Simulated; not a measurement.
## How little is enough? Convergence of the optics of MoSe2 (model structure)

Numerical settings are varied one series at a time, to find where the response of MoSe2 (model structure) stops changing and what that costs.

Program: an electronic-structure code. Level of theory: DFT, PBE, plane-wave PAW, default files, scalar-relativistic, independent-particle optical response without local fields. Results are calculated unless marked as measured.

Report form: the programs' logs are mostly left out.

### 1. The structure

The cell holds 3 atoms: 1 Mo and 2 Se. Cell: a = 3.394 Å, b = 3.394 Å, c = 30.419 Å, α = 90.0°, β = 90.0°, γ = 60.0°. All S replaced by Se in a single layer of MoS2. Vacuum lies along c. The height across the vacuum is the one that the program set for its solve, not the one typed.

### 2. Relaxation

Spectra hang on bond lengths, so the cell is first brought to its minimum.

The input, input.yaml:

```yaml
crystal:
  lattice:
    - [3.3943956, 0.0, 0.0]
    - [1.6971978, 2.93963283, 0.0]
    - [0.0, 0.0, 19.08115]
  atoms:
    - { symbol: Mo, position: [0.66666667, 0.66666667, 0.5001731] }
    - { symbol: Se, position: [0.0, 0.0, 0.41327313] }
    - { symbol: Se, position: [0.0, 0.0, 0.58672687] }
  periodic: [true, true, false]
kpoints:
  mp_grid: { grid: [8, 8, 1] }
scf:
  occupations: { method: fermi_dirac, width: 0.05 }
hamiltonian:
  xc: pbe
  pseudopotentials: { kind: paw }
output:
  forces: true
  stress: true
relax:
  f_tol: 0.02
  max_steps: 50
  cell: {}
```

On the command line:

```console
$ dft run input.yaml --threads 4 --pin off --max-ram 8192MiB --backend cpu --events-out ev --progress --plain --runs-dir out
```

The job ended after 17 s (4 threads of Arm Neoverse N1, shared host; peak memory 0.57 GiB; 65 s of CPU time).

The relaxation ends with a largest force component of 3.2e-4 eV/Å.

### 3. Ground state and bands

The self-consistent density comes first; it also tells whether there is a gap, which decides the occupations and the need for a Drude term.

The input, input.yaml:

```yaml
crystal:
  lattice:
    - [3.3198962711, 0.0, 0.0]
    - [1.6599481355, 2.8751145087, 0.0]
    - [0.0, 0.0, 18.34]
  atoms:
    - { symbol: Mo, position: [0.6666666667, 0.6666666667, 0.5000006724] }
    - { symbol: Se, position: [0.0, 0.0, 0.409002105] }
    - { symbol: Se, position: [0.0, 0.0, 0.590997895] }
kpoints:
  mp_grid: { grid: [8, 8, 1] }
  band_path:
    path:
      - [0.0, 0.0, 0.0]
      - [0.0, -0.5, 0.0]
      - [0.33333333, -0.33333333, 0.0]
      - [0.0, 0.0, 0.0]
    npoints: 16
scf:
  occupations: { method: fermi_dirac, width: 0.05 }
  n_extra_bands: 7
hamiltonian:
  xc: pbe
  pseudopotentials: { kind: paw }
output:
  forces: true
  stress: true
  populations: true
  write_bands: true
```

It took 6.1 s on 4 threads; peak memory 0.51 GiB; 23 s of CPU time.

There is a gap, 1.45 eV on the path, so no carriers' term is needed.

### 4. Spectrum

The spectrum is a sum over vertical transitions between filled and empty bands at the fixed density, so many empty bands are needed.

input.yaml, the sections that differ from step 3:

```yaml
kpoints:
  mp_grid: { grid: [8, 8, 1] }
scf:
  occupations: { method: fixed }
output:
  optics:
    e_range: [0, 15]
    de: 0.05
    sigma: 0.15
    nscf_kmesh: { grid: [21, 21, 1] }
    bands: { spectra_wanted_up_to: 15 }
# crystal, hamiltonian: as in step 3
```

Run time: 68 s. Hardware: 4 threads; peak memory 1.3 GiB.

The absorbance of the free sheet, E ∥ x or y has structure finer than the step of the table below, so its rows give means over 0.5 eV, whole bins alone (the curve runs from 0 to 15 eV). Peaks (eV: height): 2.40: 21.7, 3.10: 20.8, 3.95: 20.1, 5.75: 17.3, 9.80: 17.4.

The absorbance of the free sheet, E ∥ x or y by photon energy; means over each step:

photon energy (eV), absorbance of the free sheet, E ∥ x or y (%) and a bar:
```
      0.5        0.0 
      1.0        0.0 
      1.5        2.7 #####
      2.0        7.1 ############
      2.5       17.5 #############################
      3.0       18.0 ##############################
      3.5       16.2 ###########################
      4.0       17.9 ##############################
      4.5       15.2 #########################
      5.0       13.9 #######################
      5.5       15.6 ##########################
      6.0       13.4 ######################
      6.5        7.1 ############
      7.0        7.3 ############
      7.5        4.6 ########
      8.0        7.4 ############
      8.5        6.9 ############
      9.0        8.9 ###############
      9.5       14.8 #########################
     10.0       15.7 ##########################
     10.5       14.0 #######################
     11.0       13.7 #######################
     11.5       11.9 ####################
     12.0        9.6 ################
     12.5       10.8 ##################
     13.0        8.1 #############
     13.5        7.8 #############
     14.0        8.0 #############
     14.5        7.4 ############
```

### 5. K-mesh of the sum at mesh points

A plain sum over mesh points converges slowly, because sharp features of the joint density of states are sampled at few places.

input.yaml: that of step 4 with these lines changed.

```diff
@@ -21,3 +21,4 @@
     sigma: 0.15
-    nscf_kmesh: { grid: [21, 21, 1] }
+    nscf_kmesh: { grid: [8, 8, 1] }
+    kdotp_interpolation: "off"
     bands: { spectra_wanted_up_to: 15 }
```

The other runs of the series differ from it in this setting alone.

```
k-mesh of the sum at mesh points  static polarisability along x (Å)  against the last (%)  curve against the last (%)  time  memory (GiB)
                           8×8×1                              8.522                 +0.47                        25.1  12 s          0.55
                         10×10×1                              8.456                 -0.30                        16.8  15 s          0.57
                         14×14×1                              8.483                 +0.01                        12.4  23 s          0.62
                         19×19×1                              8.482                 -0.00                         5.3  36 s          0.81
                         25×25×1                              8.482                 +0.00                         2.2  56 s           1.1
                         34×34×1                              8.482                 +0.00                         0.0  95 s           1.6
```

The curve's departure is the area between Im ε of a run and of the last, over the area under the last, as far as both reach. Times are for 4 threads of Arm Neoverse N1, shared host.

The absorbance of the free sheet has structure finer than the step of the table below, so its rows give means over 0.5 eV, whole bins alone (the curve runs from 0 to 15 eV). Peaks (eV: height): 8×8×1 2.35: 22.1, 3.00: 23.5, 3.85: 29.0, 5.00: 17.7, 5.75: 18.7, 9.70: 23.0, 11.05: 19.1; 19×19×1 2.40: 21.6, 3.05: 21.3, 3.95: 21.6, 4.55: 17.6, 5.75: 17.0, 9.90: 18.1, 11.35: 15.6; 34×34×1 2.40: 21.7, 3.10: 20.8, 3.95: 20.1, 5.75: 17.3, 9.80: 17.5, 12.60: 11.6.

The runs together. Absorbance of the free sheet against photon energy; means over each step:

```
photon energy (eV)  8×8×1 (%)  19×19×1 (%)  34×34×1 (%)
               0.5          0            0            0
               1.0     8.4e-5      0.00904       0.0112
               1.5       3.62         2.69         2.74
               2.0       5.49         7.22         7.16
               2.5       18.1         17.5         17.5
               3.0       18.5         17.9         17.9
               3.5       12.1         16.1         16.3
               4.0       21.3         18.1         17.9
               4.5       13.8         15.3         15.3
               5.0       14.5         13.7         13.9
               5.5       15.0         15.7         15.6
               6.0       13.7         13.4         13.4
               6.5       7.07         7.02         7.12
               7.0       5.89         7.20         7.32
               7.5       6.36         4.78         4.58
               8.0       7.90         7.24         7.41
               8.5       5.03         7.13         6.95
               9.0       8.10         8.87         8.89
               9.5       16.3         14.6         14.8
              10.0       15.9         15.8         15.7
              10.5       11.5         14.0         14.0
              11.0       14.9         13.3         13.7
              11.5       13.0         12.2         11.9
              12.0       9.29         9.81         9.56
              12.5       11.0         10.6         10.9
              13.0       6.66         7.95         8.05
              13.5       8.27         7.84         7.79
              14.0       7.41         8.08         7.98
              14.5       7.65         7.19         7.34
```

Even the cheapest run, 8×8×1, lies within 1 % of the last. The whole curve is within 5 % from 25×25×1 on.

### 6. K-mesh with k·p interpolation

Interpolation inside the mesh's cells should converge on much coarser meshes.

input.yaml: that of step 5 with these lines changed.

```diff
@@ -21,4 +21,3 @@
     sigma: 0.15
-    nscf_kmesh: { grid: [8, 8, 1] }
-    kdotp_interpolation: "off"
+    nscf_kmesh: { grid: [9, 9, 1] }
     bands: { spectra_wanted_up_to: 15 }
```

The other runs of the series differ from it in this setting alone.

```
k-mesh with k·p interpolation  static polarisability along x (Å)  against the last (%)  main peak (eV)  curve against the last (%)  time  memory (GiB)
                        9×9×1                              8.481                 -0.01            2.42                         0.1  31 s          0.87
                      12×12×1                               8.48                 -0.01            2.42                         0.1  35 s          0.99
                      15×15×1                              8.481                 -0.01            2.42                         0.1  48 s           1.1
                      21×21×1                              8.481                 +0.00            2.42                         0.3  68 s           1.3
                      27×27×1                              8.481                 +0.00            2.42                         0.0  95 s           1.6
```

Times are for 4 threads of Arm Neoverse N1, shared host.

The absorbance of the free sheet has structure finer than the step of the table below, so its rows give means over 0.25 eV, whole bins alone (the curve runs from 0 to 15 eV). Peaks (eV: height): 9×9×1 2.400: 21.7, 3.100: 20.8, 3.950: 20.1, 5.750: 17.3, 9.800: 17.4; 15×15×1 2.400: 21.7, 3.100: 20.8, 3.950: 20.1, 5.750: 17.3, 9.800: 17.4; 27×27×1 2.400: 21.7, 3.100: 20.8, 3.950: 20.1, 5.750: 17.3, 9.800: 17.4.

The runs together. Absorbance of the free sheet against photon energy; means over each step:

```
photon energy (eV)  9×9×1 (%)  15×15×1 (%)  27×27×1 (%)
              1.00     8.1e-4       8.0e-4       8.0e-4
              1.25      0.288        0.287        0.287
              1.50       2.94         2.93         2.94
              1.75       4.69         4.69         4.69
              2.00       6.22         6.22         6.22
              2.25       15.0         15.0         15.0
              2.50       19.3         19.3         19.2
              2.75       13.1         13.1         13.1
              3.00       19.1         19.1         19.1
              3.25       19.8         19.8         19.8
              3.50       15.6         15.6         15.6
              3.75       16.5         16.6         16.6
              4.00       18.9         18.9         18.9
              4.25       15.3         15.3         15.3
              4.50       15.1         15.1         15.1
              4.75       15.4         15.4         15.4
              5.00       13.7         13.7         13.7
              5.25       13.8         13.8         13.8
              5.50       15.5         15.5         15.5
              5.75       17.0         17.0         17.0
              6.00       13.2         13.2         13.2
              6.25       9.29         9.29         9.29
              6.50       6.37         6.37         6.37
              6.75       7.50         7.50         7.50
              7.00       7.39         7.39         7.39
              7.25       5.99         5.99         6.00
              7.50       3.89         3.90         3.90
              7.75       6.40         6.40         6.42
              8.00       7.84         7.84         7.84
              8.25       6.38         6.38         6.37
              8.50       6.90         6.90         6.92
              8.75       7.87         7.88         7.89
              9.00       8.71         8.71         8.71
              9.25       11.3         11.3         11.3
              9.50       15.0         15.0         15.0
              9.75       17.0         17.0         17.0
             10.00       15.8         15.9         15.9
             10.25       13.7         13.7         13.7
             10.50       14.4         14.4         14.4
             10.75       13.4         13.4         13.4
             11.00       13.8         13.8         13.8
             11.25       13.5         13.5         13.5
             11.50       12.1         12.1         12.1
             11.75       9.57         9.58         9.57
             12.00       9.56         9.54         9.54
             12.25       10.2         10.2         10.3
             12.50       11.0         11.0         11.0
             12.75       10.3         10.3         10.3
             13.00       7.79         7.80         7.79
             13.25       7.27         7.27         7.27
             13.50       7.82         7.82         7.82
             13.75       8.12         8.12         8.12
             14.00       8.23         8.23         8.24
             14.25       7.31         7.31         7.32
             14.50       7.10         7.11         7.10
             14.75       8.17         8.16         8.17
```

Even the cheapest run, 9×9×1, lies within 1 % of the last. The whole curve is within 5 % from 9×9×1 on.

### 7. Number of bands

Each empty band adds transitions at higher energy and a little to the static response.

input.yaml: that of step 6 with these lines changed.

```diff
@@ -21,3 +21,3 @@
     sigma: 0.15
-    nscf_kmesh: { grid: [9, 9, 1] }
-    bands: { spectra_wanted_up_to: 15 }
+    nscf_kmesh: { grid: [21, 21, 1] }
+    bands: { spectra_wanted_up_to: 6 }
```

The other runs of the series differ from it in this setting alone.

```
number of bands  polarisability from the summed bands alone (angstrom)  against the last (%)  main peak (eV)     time  memory (GiB)
       34 bands                                                    8.2                 -3.21            2.42     53 s          0.99
       45 bands                                                  8.403                 -0.81            2.42     58 s           1.1
       63 bands                                                  8.443                 -0.35            2.42     68 s           1.3
      108 bands                                                  8.464                 -0.10            2.42  1.8 min           1.4
      187 bands                                                  8.472                 +0.00            2.42  3.7 min             2
```

Times are for 4 threads of Arm Neoverse N1, shared host.

The absorbance of the free sheet has structure finer than the step of the table below, so its rows give means over 0.25 eV, whole bins alone (the curve runs from 0 to 6.25 eV). Peaks (eV: height): 34 bands 2.400: 21.7, 3.100: 20.8, 3.950: 20.1, 5.750: 17.3; 63 bands = 187 bands 2.400: 21.7, 3.100: 20.8, 3.950: 20.1, 5.750: 17.3.

The runs together. Absorbance of the free sheet against photon energy; means over each step:

```
photon energy (eV)  34 bands (%)  63 bands = 187 bands (%)
              1.00        8.1e-4                    9.3e-4
              1.25         0.289                     0.306
              1.50          2.94                      2.96
              1.75          4.69                      4.65
              2.00          6.22                      6.19
              2.25          15.0                      15.0
              2.50          19.3                      19.2
              2.75          13.1                      13.1
              3.00          19.1                      19.2
              3.25          19.8                      19.7
              3.50          15.6                      15.5
              3.75          16.5                      16.5
              4.00          18.9                      18.9
              4.25          15.3                      15.2
              4.50          15.1                      15.1
              4.75          15.5                      15.4
              5.00          13.7                      13.7
              5.25          13.8                      13.8
              5.50          15.5                      15.5
              5.75          17.0                      17.0
              6.00          13.2                      13.2
```

From 45 bands on, the result stays within 1 % of the last run, at 26 % of its time. With the program's estimate for the higher bands added, the runs give 8.481 to 8.484, so the estimate removes most of this error.

### 8. Basis size

The basis has to describe filled and empty states alike.

input.yaml: that of step 7 with these lines changed.

```diff
@@ -16,2 +16,4 @@
   pseudopotentials: { kind: paw }
+basis:
+  ecutwfc: 230.0
 output:
@@ -22,2 +24,2 @@
     nscf_kmesh: { grid: [21, 21, 1] }
-    bands: { spectra_wanted_up_to: 6 }
+    bands: { spectra_wanted_up_to: 15 }
```

The other runs of the series differ from it in this setting alone.

```
basis size  static polarisability along x (Å)  against the last (%)  main peak (eV)  curve against the last (%)     time  memory (GiB)
    230 eV                              8.516                 +0.41            2.41                         3.9     32 s          0.87
    290 eV                              8.469                 -0.15            2.42                         0.6     43 s          0.99
    360 eV                              8.482                 +0.01            2.42                         0.1     60 s           1.1
    420 eV                              8.481                 +0.00            2.42                         0.1     68 s           1.3
    520 eV                              8.481                 -0.00            2.42                         0.0     95 s           1.4
    670 eV                              8.481                 +0.00            2.42                         0.0  2.4 min           1.8
```

Times are for 4 threads of Arm Neoverse N1, shared host.

Even the cheapest run, 230 eV, lies within 1 % of the last. The whole curve is within 5 % from 230 eV on.

### 9. K-mesh of the static perturbation run

This series holds local fields and the functional's kernel, unlike the sums above. Perturbation theory needs no empty bands, but the field response converges with the mesh more slowly than the energy.

The input, input.yaml:

```yaml
crystal:
  lattice:
    - [3.3198962711, 0.0, 0.0]
    - [1.6599481355, 2.8751145087, 0.0]
    - [0.0, 0.0, 18.34]
  atoms:
    - { symbol: Mo, position: [0.6666666667, 0.6666666667, 0.5000006724] }
    - { symbol: Se, position: [0.0, 0.0, 0.409002105] }
    - { symbol: Se, position: [0.0, 0.0, 0.590997895] }
  periodic: [true, true, false]
kpoints:
  mp_grid: { grid: [5, 5, 1] }
scf:
  occupations: { method: fixed }
hamiltonian:
  xc: pbe
  pseudopotentials: { kind: paw }
dielectric:
  field_mesh: kpoints
```

The other runs of the series differ from it in this setting alone.

```
k-mesh of the static perturbation run  static polarisability along x (Å)  against the last (%)     time  memory (GiB)
                                5×5×1                              7.591                 -5.72     23 s          0.78
                                7×7×1                              7.899                 -1.89     36 s          0.94
                              10×10×1                              8.029                 -0.27     70 s           1.3
                              13×13×1                              8.051                 +0.00  1.8 min           1.7
```

Times are for 4 threads of Arm Neoverse N1, shared host.

From 10×10×1 on, the result stays within 1 % of the last run, at 63 % of its time.

### 10. Results

```yaml
k_mesh_of_the_sum_at_mesh_points: 8×8×1 (8.522 Å, 12 s)
k_mesh_with_k_p_interpolation: 9×9×1 (8.481 Å, 31 s)
number_of_bands: 45 bands (8.403 angstrom, 58 s)
basis_size: 230 eV (8.516 Å, 32 s)
k_mesh_of_the_static_perturbation_run: 10×10×1 (8.029 Å, 70 s)
```

In words: Settings that hold the static response within 1 %: k-mesh of the static perturbation run: 10×10×1; number of bands (summed bands alone): 45 bands; k-mesh of the sum at mesh points: 8×8×1; basis size: 230 eV; k-mesh with k·p interpolation: 9×9×1. The static response is most sensitive to the k-mesh of the static perturbation run, where the cheapest run is off by 5.7 %. For the whole curve within 5 %: k-mesh of the sum at mesh points: 25×25×1; k-mesh with k·p interpolation: 9×9×1; basis size: 230 eV. Converging each setting alone doesn't prove that they hold together. Convergence concerns the numerics only. In the base spectrum excitons and phonon-assisted transitions are missing, and so are local fields; PBE gaps are as a rule too small, which pulls the onset down and the polarisability up. In the base run ε includes the program's bounded estimate of what the bands above those summed add. In the base run the cell is 18.3 Å high, and the in-plane polarisability is (ε − 1) times that height over 4π; a run in another cell uses its own height.

[Logs are printed without paths, hosts, clocks, repeated set-up lines and the standing remarks that a program may print on its own settings, such as how far it seeks lower states.]

[Hosts, paths, dates, database ids (printed as entryN), source tags and the programs' standing remarks are cut or masked in the printed files.]
